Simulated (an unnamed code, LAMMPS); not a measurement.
# Relaxing amorphous Zn22Hg13S35 (70 atoms)

How does amorphous Zn22Hg13S35 (70 atoms) relax, and what do bonds, charges and levels look like afterwards?

Calculated with the unnamed code; Kohn-Sham DFT, PBE, PAW (set soft_2, large core), plane waves.

Report form: the programs' logs are mostly left out.

## (1) Starting point

The cell holds 70 atoms: 22 Zn, 13 Hg and 35 S. Its edges and angles: a = 11.581 Å, b = 11.581 Å, c = 11.581 Å, α = 90.0°, β = 90.0°, γ = 90.0°. 70 atoms (22 Zn, 13 Hg, 35 S) placed at random at 5.53 g/cm³, melted at 2500 K for 10 ps at fixed volume with the Stillinger-Weber II-VI potential (Zhou et al., Phys. Rev. B 88, 085309 (2013)). Quenched from 2500 K to 500 K at 100 K/ps and fixed volume, held 5 ps.

What the set-up can't give: The quench rate of 100 K/ps far exceeds what a furnace or splat quench reaches, so expect more defects and frozen-in strain than in a real sample. The starting topology of bonds comes from the classical model. Sampling is at Γ alone, for a cell whose shortest periodic width is 12 Å. No spin–orbit coupling is included, so levels derived from the heavy atoms are approximate.

## (2) The classical run that made the cell

A classical potential makes the cell.

This step: classical MD, Stillinger-Weber II-VI potential (Zhou et al., Phys. Rev. B 88, 085309 (2013)) (LAMMPS 22 Jul 2025 - Update 4).

Input file in.lmp:

```
# melt-quench of Zn22Hg13S35
units metal
atom_style atomic
boundary p p p
region box block 0 11.5811 0 11.5811 0 11.5811
create_box 3 box
mass 1 65.3800   # Zn
mass 2 200.5920   # Hg
mass 3 32.0600   # S
create_atoms 1 random 22 407019 NULL overlap 2.02 maxtry 2000
create_atoms 2 random 13 407026 NULL overlap 2.02 maxtry 2000
create_atoms 3 random 35 407033 NULL overlap 2.02 maxtry 2000
pair_style sw
pair_coeff * * CdTeZnSeHgS0.sw Zn Hg S
neigh_modify delay 0 every 1 check yes
thermo_style custom step time temp pe press density
thermo_modify norm yes
timestep 0.001
thermo 100
min_style cg
minimize 1e-4 1e-4 200 2000
reset_timestep 0
velocity all create 2500 407020 mom yes dist gaussian
fix lim all nve/limit 0.05
fix lan all langevin 2500 2500 0.1 407021 zero yes
thermo 500
run 1000 post no
unfix lim
unfix lan
thermo 1666
fix md all nvt temp 2500 2500 0.1
run 10000 post no
unfix md
thermo 2000
fix md all nvt temp 2500 500 0.1
run 20000 post no
unfix md
thermo 2500
fix md all nvt temp 500 500 0.1
run 5000 post no
unfix md
write_dump all custom glass.dump id type xs ys zs modify sort id
```

On the command line:

```bash
lmp -in in.lmp -log none -nocite
```

## (3) Single point at the start

A single point comes first, to see the forces before anything moves.

Input file input.yaml:

```yaml
crystal:
  lattice:
    - [11.5811, 0.0, 0.0]
    - [0.0, 11.5811, 0.0]
    - [0.0, 0.0, 11.5811]
  atoms:
    - { symbol: Zn, position: [0.62825, 0.51948, 0.93703] }
    - { symbol: Zn, position: [0.28334, 0.8243, 0.47057] }
    - { symbol: Zn, position: [0.15311, 0.1538, 0.55861] }
    - { symbol: Zn, position: [0.49994, 0.72821, 0.75256] }
    - { symbol: Zn, position: [0.06067, 0.98942, 0.27382] }
    - { symbol: Zn, position: [0.96133, 0.003, 0.99701] }
    - { symbol: Zn, position: [0.50498, 0.42305, 0.23254] }
    - { symbol: Zn, position: [0.99081, 0.49992, 0.97823] }
[... 58 atom lines left out ...]
    - { symbol: S, position: [0.03023, 0.84264, 0.87888] }
    - { symbol: S, position: [0.47752, 0.72386, 0.95049] }
    - { symbol: S, position: [0.70448, 0.80184, 0.66792] }
    - { symbol: S, position: [0.62501, 0.58661, 0.14999] }
kpoints:
  mp_grid: { grid: [1, 1, 1] }
hamiltonian:
  xc: pbe
  pseudopotentials: { kind: paw, core: large }
scf:
  occupations: { method: gaussian, width: 0.025 }
output:
  forces: true
```

On the command line:

```bash
dft run input.yaml --threads 4 --pin off --max-ram 8192MiB --backend cpu --events-out ev --progress --plain --runs-dir out
```

Run time: 32 s. Hardware: 4 threads of Arm Neoverse V1, shared host; peak memory 1.9 GiB; 1.9 min of CPU time.

The program notes that potentials were chosen by core size.

Numbers from this run:

- free energy: -247716.5223 eV
- free energy per atom: -3538.8075 eV/atom
- SCF cycles: 18
- r.m.s. force component: 0.4949 eV/Å
- longest force: 1.672 eV/Å
- Fermi energy: 6.541 eV

The r.m.s. force component of 0.49 eV/Å sets the starting point.

Neighbours are counted within 2.88 Å (S-Zn), 3.12 Å (S-Hg).

Length of the force by element and coordination:

```tsv
element	coordination	atoms	mean length of the force (eV/Å)	spread	least	most
Hg	all	13	0.67	0.193	0.291	1.06
Hg	1	1	0.451	0	0.451	0.451
Hg	2	2	0.522	0.231	0.291	0.753
Hg	3	3	0.733	0.127	0.581	0.891
Hg	4	6	0.723	0.188	0.490	1.06
Hg	5	1	0.677	0	0.677	0.677
S	all	35	0.914	0.399	0.130	1.67
S	2	3	0.876	0.354	0.522	1.36
S	3	10	0.979	0.406	0.130	1.59
S	4	15	0.846	0.385	0.200	1.54
S	5	7	0.985	0.408	0.466	1.67
Zn	all	22	0.644	0.232	0.226	1.23
Zn	3	1	0.586	0	0.586	0.586
Zn	4	20	0.656	0.239	0.226	1.23
Zn	5	1	0.462	0	0.462	0.462
```

## (4) Relaxation

With the cell held, the atoms are moved downhill towards a nearby minimum.

Changes to input.yaml since step 3:

```diff
@@ -16 +16,4 @@
   forces: true
+relax:
+  f_tol: 0.05
+  max_steps: 120
```

Run time: 13 min. Hardware: 4 threads; peak memory 1.9 GiB.

Relaxation path (22 of 59):

```tsv
step	energy less that of the first step (eV)	largest force component (eV/Å)
1	0.0000	1.6555
4	-7.4960	0.9058
7	-10.1554	0.6624
9	-11.4246	0.3633
12	-12.6454	0.2575
15	-13.3720	0.1424
18	-13.6636	0.1591
20	-13.8077	0.1317
23	-13.9506	0.0980
26	-14.0027	0.1176
29	-14.0414	0.0625
31	-14.0569	0.0731
34	-14.1155	0.2731
37	-14.3069	0.2565
40	-14.5797	0.2377
42	-14.6743	0.1717
45	-14.8252	0.0943
48	-14.9644	0.1347
51	-15.0763	0.1592
53	-15.2608	0.2161
56	-15.3901	0.1894
59	-15.4509	0.0360
```

Relaxation steps 24, 56 were tried and not accepted.

The atoms that moved most (Å):

```tsv
atom	dx	dy	dz	length
Zn21	1.337	-1.397	-1.683	2.564
Hg33	-0.872	0.382	-2.349	2.535
Hg25	1.008	-1.251	1.254	2.039
Hg34	1.724	-0.002	-0.911	1.949
S48	1.361	1.266	-0.430	1.908
Zn12	1.331	-0.149	1.302	1.868
Hg27	-1.462	-0.944	0.489	1.808
S60	-0.535	-0.442	-1.457	1.614
```

The relaxation changed the energy by -221 meV/atom, and atoms moved by 1.1 Å r.m.s., 2.6 Å at most.

## (5) Structure statistics after relaxation

Bonds before and after, by the cutoffs listed below:

```tsv
pair	bonds before	bonds after	mean before (Å)	mean after (Å)	spread before (Å)	spread after (Å)
S-Zn	88	87	2.478	2.379	0.105	0.075
```

Density 5.53 g/cm³, 22.19 Å³ an atom.

g(r), total and by pair (bins of 0.2 Å):

```tsv
r (Å)	total	S-S	S-Zn	S-Hg	Zn-Zn	Zn-Hg	Hg-Hg
2.00	0.06	0.23	0.00	0.00	0.00	0.00	0.00
2.20	0.69	0.22	2.02	0.00	0.00	0.00	0.00
2.40	3.82	0.00	9.63	4.30	0.00	0.00	0.00
2.60	0.65	0.00	0.74	1.84	0.00	0.33	1.06
2.80	0.23	0.00	0.00	1.06	0.31	0.00	0.00
3.00	0.39	0.00	0.09	1.34	0.83	0.23	0.00
3.20	0.34	0.48	0.00	0.40	0.74	0.42	0.70
3.40	0.82	1.46	0.41	0.81	0.66	0.93	0.00
3.60	1.32	2.33	0.12	0.63	1.59	3.30	1.11
3.80	1.36	2.08	0.50	0.85	2.49	1.95	1.53
4.00	1.70	2.46	0.65	1.35	2.87	2.43	1.84
4.20	1.39	1.69	1.00	0.93	2.20	1.72	1.64
4.40	1.19	1.15	1.17	1.18	0.92	1.47	1.52
4.60	0.80	0.58	1.25	0.77	0.48	0.41	0.68
4.80	0.87	0.61	1.09	0.88	0.44	0.94	1.62
5.00	0.72	0.53	1.19	0.81	0.21	0.26	0.30
5.20	0.93	0.93	1.12	1.27	0.28	0.64	0.28
5.40	0.74	0.65	1.07	0.70	0.44	0.37	0.75
5.60	0.99	0.55	1.31	1.33	0.49	1.10	0.46
```

Bonds by pair of elements; cutoffs follow the first minimum of g(r), held within bounds set by covalent radii, and pairs that aren't listed don't count as bonded:

```tsv
pair A-B	cutoff (Å)	bonds	mean length (Å)	spread (Å)	shortest (Å)	B about A	A about B
S-S	2.37	2	2.1	0.031	2.07	0.114	0.114
S-Zn	2.83	87	2.38	0.075	2.23	2.49	3.96
S-Hg	2.88	34	2.54	0.125	2.40	0.971	2.62
```

The cutoff for S-Hg falls short of the minimum of g(r), so counts run low and odd coordinations can be artefacts.

How many atoms have how many bonded neighbours:

```tsv
element	mean	1	2	3	4	5
Hg	2.62	2	4	4	3	0
S	3.57	0	1	14	19	1
Zn	3.96	0	0	1	21	0
```

Bond angles (no mean is given where the spread exceeds 20°):

```tsv
angle	count	mean (°)	spread (°)
S-Zn-S	129	109	14.5
Zn-S-Zn	79	109	18.4
Hg-S-Zn	70	106	13.6
S-Hg-S	34	-	-
Hg-S-Hg	11	-	-
```

Bond length by coordination (bonds to H left out):

```tsv
element	coordination	atoms	mean bond length (Å)
Hg	1	2	2.58
Hg	2	4	2.48
Hg	3	4	2.53
Hg	4	3	2.59
S	2	1	2.24
S	3	14	2.35
S	4	19	2.45
S	5	1	2.51
Zn	3	1	2.35
Zn	4	21	2.38
```

Rings of the network by King's shortest-path rule, up to 12 atoms, one path for each pair of neighbours; H, halogens, alkali and alkaline-earth atoms are left out, and the last column divides by all other atoms, bonded or not:

```tsv
ring size (atoms)	rings	per network atom
4	10	0.143
5	1	0.014
6	43	0.614
7	2	0.029
8	36	0.514
9	1	0.014
10	9	0.129
```

The S-Zn-S angle averages 109° with a spread of 14°. Rings of 6 atoms are the most common (42 % of those counted); sizes run from 4 to 10.

## (6) Single point at the relaxed geometry

One more single point at the end of the walk gives the fuller output and checks the residual forces.

Input file input.yaml:

```yaml
crystal:
  lattice:
    - [11.5811, 0.0, 0.0]
    - [0.0, 11.5811, 0.0]
    - [0.0, 0.0, 11.5811]
  atoms:
    - { symbol: Zn, position: [0.69087, 0.53086, 0.9657] }
    - { symbol: Zn, position: [0.30854, 0.82986, 0.44279] }
    - { symbol: Zn, position: [0.19158, 0.12757, 0.58264] }
    - { symbol: Zn, position: [0.57844, 0.72459, 0.69462] }
    - { symbol: Zn, position: [0.05127, 0.01686, 0.28568] }
    - { symbol: Zn, position: [0.02442, 0.01838, 0.88966] }
    - { symbol: Zn, position: [0.5221, 0.42243, 0.19722] }
    - { symbol: Zn, position: [0.03195, 0.52548, 0.04946] }
[... 58 atom lines left out ...]
    - { symbol: S, position: [0.07931, 0.82201, 0.86385] }
    - { symbol: S, position: [0.55526, 0.6681, 0.88367] }
    - { symbol: S, position: [0.76156, 0.81692, 0.70271] }
    - { symbol: S, position: [0.63273, 0.58112, 0.14601] }
kpoints:
  mp_grid: { grid: [1, 1, 1] }
hamiltonian:
  xc: pbe
  pseudopotentials: { kind: paw, core: large }
scf:
  occupations: { method: gaussian, width: 0.025 }
output:
  forces: true
  stress: true
  populations: true
  dos:
    method: { smearing: { sigma: 0.15 } }
    de: 0.1
    projected: { site_lists: { Hg: [Hg], S: [S], Zn: [Zn] } }
  eigenvalues: true
  write_density: true
  write_potential: true
  volumetric_format: npy
```

The job ended after 37 s (4 threads; peak memory 2 GiB).

Read from the output:

- free energy: -247731.9732 eV
- free energy per atom: -3539.0282 eV/atom
- SCF cycles: 13
- pressure: 1.862 GPa
- r.m.s. force component: 0.01062 eV/Å
- longest force: 0.03849 eV/Å
- Fermi energy: 6.815 eV
- gap (highest filled to lowest empty level): 0.9607 eV
- spilling of the projection: 0.01091

Löwdin charges by element (they lack the spilled electrons, 0.098 e an atom on average):

```tsv
element	coordination	atoms	mean charge (e)	spread	least	most
Hg	all	13	0.943	0.188	0.438	1.09
S	all	35	-0.940	0.201	-1.09	-0.004
Zn	all	22	1.25	0.0187	1.18	1.28
```

States in the cell by windows of 1 eV, zero at the Fermi level; the larger projections on atomic orbitals stand beside the total:

```tsv
from (eV)	to (eV)	total	Zn d	S p	Hg d	Zn s
-10	-9	0.0	0.0	0.0	0.0	0.0
-9	-8	6.3	0.8	1.1	3.9	0.1
-8	-7	187.9	111.6	16.2	56.3	1.6
-7	-6	157.5	93.0	6.0	54.7	1.1
-6	-5	35.1	3.9	15.7	5.5	4.4
-5	-4	32.5	2.3	19.1	2.3	3.0
-4	-3	37.3	1.9	29.4	1.4	1.2
-3	-2	51.5	2.4	43.9	1.5	0.6
-2	-1	45.5	1.7	39.1	1.6	0.4
-1	0	6.4	0.2	4.9	0.2	0.1
0	1	4.5	0.0	1.9	0.1	0.4
1	2	20.4	0.1	7.5	0.3	2.4
2	3	27.7	0.1	6.6	0.2	6.6
3	4	32.1	0.1	5.7	0.1	7.5
4	5	38.8	0.1	3.4	0.1	3.8
```

Between -17 and -10 eV lie 70 more states.

The levels nearest the highest filled one (over half full), pooled over k-points and spins:

```tsv
level less the highest filled one (eV)	occupation
-0.719	2
-0.671	2
-0.559	2
-0.476	2
-0.262	2
0	2
0.961	0
1.36	0
1.53	0
1.61	0
1.79	0
1.88	0
```

Mean Löwdin charges: Hg +0.94, S -0.94, Zn +1.25 e (they miss 1.1 % of the electrons, so they add up to more than the cell's charge). The largest share in the top eV of filled states is S p (86 % of the projected weight), and in the lowest eV of empty states S p (46 % of the projected weight).

A closer look about S54, whose charge lies farthest from its element's mean: 13 atoms, nearest first, numbered in the order of the input, with positions taken from that point.

```tsv
atom	x	y	z	distance (Å)	bonds	Löwdin charge (e)
S54	0.00	0.00	0.00	0.00	3	0.00
S61	-1.83	-0.88	-0.39	2.07	2	-0.50
S51	1.61	-1.32	-0.46	2.13	4	-0.58
Zn14	0.70	0.57	2.33	2.50	4	1.25
Hg25	-0.37	1.99	-2.54	3.25	3	1.05
S36	2.49	1.72	1.27	3.29	3	-1.08
Zn10	3.39	0.34	-0.34	3.42	4	1.27
Zn13	1.04	-1.99	-2.63	3.46	4	1.25
S43	-0.69	2.30	2.89	3.75	3	-0.96
S46	0.47	0.01	-3.77	3.79	4	-0.96
Zn3	-2.77	-0.74	-2.60	3.87	4	1.23
Hg24	-0.30	3.79	0.99	3.93	3	1.05
S44	-1.79	3.41	-1.05	3.99	4	-0.94
```

The column of bonds counts only the pairs S-S within 2.37 Å, S-Zn within 2.83 Å, S-Hg within 2.88 Å; other neighbours, such as metal atoms beside each other in a compound, aren't counted, and periodic images can show an atom twice.

## (7) Summary of results

| Quantity | Value |
| --- | --- |
| energy change in the relaxation | -220.7 meV/atom |
| r.m.s. displacement | 1.073 Å |
| largest displacement | 2.563 Å |
| free energy per atom | -3539.0282 eV/atom |
| pressure | 1.862 GPa |
| r.m.s. force component | 0.01062 eV/Å |
| gap (highest filled to lowest empty level) | 0.9607 eV |
| wall time of the 3 DFT runs | 15 min |

**Reading.** Relaxation lowers the energy by 221 meV/atom and moves atoms by 1.1 Å r.m.s.; the r.m.s. force component goes from 0.49 to 0.011 eV/Å. First to last step the energy falls by 15.451 eV; the largest move, 2.56 Å, is that of Zn21, with 1 other atom within 2 % of it. The S-Zn bonds go from 2.478 Å (spread 0.105) to 2.379 Å (spread 0.075), and their number from 88 to 87. Between filled and empty levels lie 0.961 eV (at Γ alone); a semilocal functional tends to put such gaps too low. In a disordered cell it changes from sample to sample, and tail or defect levels can set it.

What to keep in mind: The network of bonds at the start is that of the classical potential that made the cell; in DFT atoms moved by 1.1 Å r.m.s. The pressure of 1.9 GPa shows the cell to be compressed for this functional.

[Logs are printed without paths, hosts, clocks, repeated set-up lines and the standing remarks that a program may print on its own settings, such as how far it seeks lower states.]

[Hosts, paths, dates, database ids (printed as entryN), source tags and the programs' standing remarks are cut or masked in the printed files.]
